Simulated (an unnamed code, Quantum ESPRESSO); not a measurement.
## Al: vibrational entropy S against temperature, fitted and tested on a withheld row

This is not the structure that Al takes at ambient pressure and room temperature (fcc); it is a model or a phase of other conditions.

System: Al, 4 Al in the cell, space group P6_3/mmc. Cell as run: a = 2.818, b = 2.818, c = 9.171 Å, angles 90.0, 90.0, 120.0°, 4 atoms.

Method: DFT LDA, scalar-relativistic, plane waves, PseudoDojo norm-conserving pseudopotentials (Quantum ESPRESSO 7.5). Settings shared by all rows: cutoff 32 Ry, 12×12×4 k-mesh, Marzari-Vanderbilt occupations, smearing width 0.02 Ry, 3×3×1 q-mesh, acoustic sum rule “simple”, DOS mesh 18×18×5. QE PseudoDojo and the unnamed code, PAW differ by 1.1 cm⁻¹ in the root mean square and by 1.8 cm⁻¹ at most, 0.6 % of the highest mode compared (acoustic modes at Γ left out; ph.x's values are those before the sum rule); the two use different potentials, and the cell was not relaxed for the second set. These are harmonic frequencies at zero temperature: anharmonic shifts and linewidths and thermal expansion are left out. The relaxation ran at 32 Ry, under the 44 Ry recommended for these files; the stress of so short a basis can leave the cell about one per cent too small. The q mesh stands for a supercell only 8.5 Å across, so branches between the solved wavevectors are rough.

Harmonic thermodynamic functions per atom, summed over the density of states scaled to three modes an atom; melting is ignored.

The table, with one value held back:

| temperature (K) | vibrational entropy S (J/mol-atom/K) |
| --- | --- |
| 0 | 0.00 |
| 50 | 1.29 |
| 100 | 6.72 |
| 200 | 18.47 |
| 300 | 27.30 |
| 400 | 33.99 |
| 500 | 39.33 |
| 600 | ? |
| 700 | 47.53 |
| 800 | 50.81 |
| 900 | 53.71 |
| 1000 | 56.32 |

Q: What vibrational entropy S should the row at temperature = 600 K hold? Fit a suitable law to the other rows.

**Law.** At high temperature the harmonic entropy is S = 3R [ln(T/θ₀) + 1] + b/T², with kθ₀ the geometric mean of ħω, so S − 3R ln T is a straight line in 1/T² (3R = 24.943 J/(mol K), T in K). Only rows from 300 K up are used. In symbols, S − 3R ln T = c0 + c1 (10⁴/T²), with vibrational entropy S in J/mol-atom/K.

**Fit.** Least squares on 7 rows: the means are 0.0388556 for 10⁴/T² and -115.695 for S − 3R ln T; the sums about the means are Sxx = 0.00819644 and Sxy = 0.0820827. So c1 = Sxy/Sxx = 10.0144 and c0 = -115.695 − c1 × 0.0388556 = -116.084.

| temperature (K) | 10⁴/T² | S − 3R ln T | computed | fit | computed − fit |
| --- | --- | --- | --- | --- | --- |
| 300 | 0.11111 | -114.9717 | 27.30 | 27.300 | 0.000 |
| 400 | 0.0625 | -115.4575 | 33.99 | 33.989 | 0.001 |
| 500 | 0.04 | -115.6835 | 39.33 | 39.330 | 0.000 |
| 700 | 0.020408 | -115.8762 | 47.53 | 47.527 | 0.003 |
| 800 | 0.015625 | -115.9269 | 50.81 | 50.809 | 0.001 |
| 900 | 0.012346 | -115.9649 | 53.71 | 53.714 | -0.004 |
| 1000 | 0.01 | -115.9829 | 56.32 | 56.319 | 0.001 |

The intercept is 3R (1 − ln θ₀), so θ₀ = exp(1 − c0/3R) = 285 K, or 198 cm⁻¹.

**Prediction.** At temperature = 600 K, 10⁴/T² = 0.027778, the fit gives S − 3R ln T = -115.8058, so the law predicts 43.755 J/mol-atom/K. The computed value is 43.76 J/mol-atom/K, within one unit of its last digit of the prediction. The row lies between fitted rows, so this is an interpolation.

Measured cost of this study's runs, whether or not they are used above (LDA, Al, 4 atoms, k-mesh 12×12×4, cutoff 32 Ry), on shared hosts:

| program | run | q-mesh | hardware | wall time |
| --- | --- | --- | --- | --- |
| Quantum ESPRESSO's pw.x | SCF | – | 4 MPI ranks of Arm Neoverse V2 | 2.9 s |
| Quantum ESPRESSO's ph.x | phonons by linear response | 3×3×1 | 4 MPI ranks of Arm Neoverse V2 | 4.8 min |
| Quantum ESPRESSO's matdyn.x | phonon density of states | 3×3×1 | 1 thread of Arm Neoverse V2 | 4.6 s |

Each time is that of one step. Some steps read the files of earlier runs, which need not all be listed here.

[Hosts, paths, dates, database ids (printed as entryN), source tags and the programs' standing remarks are cut or masked in the printed files.]
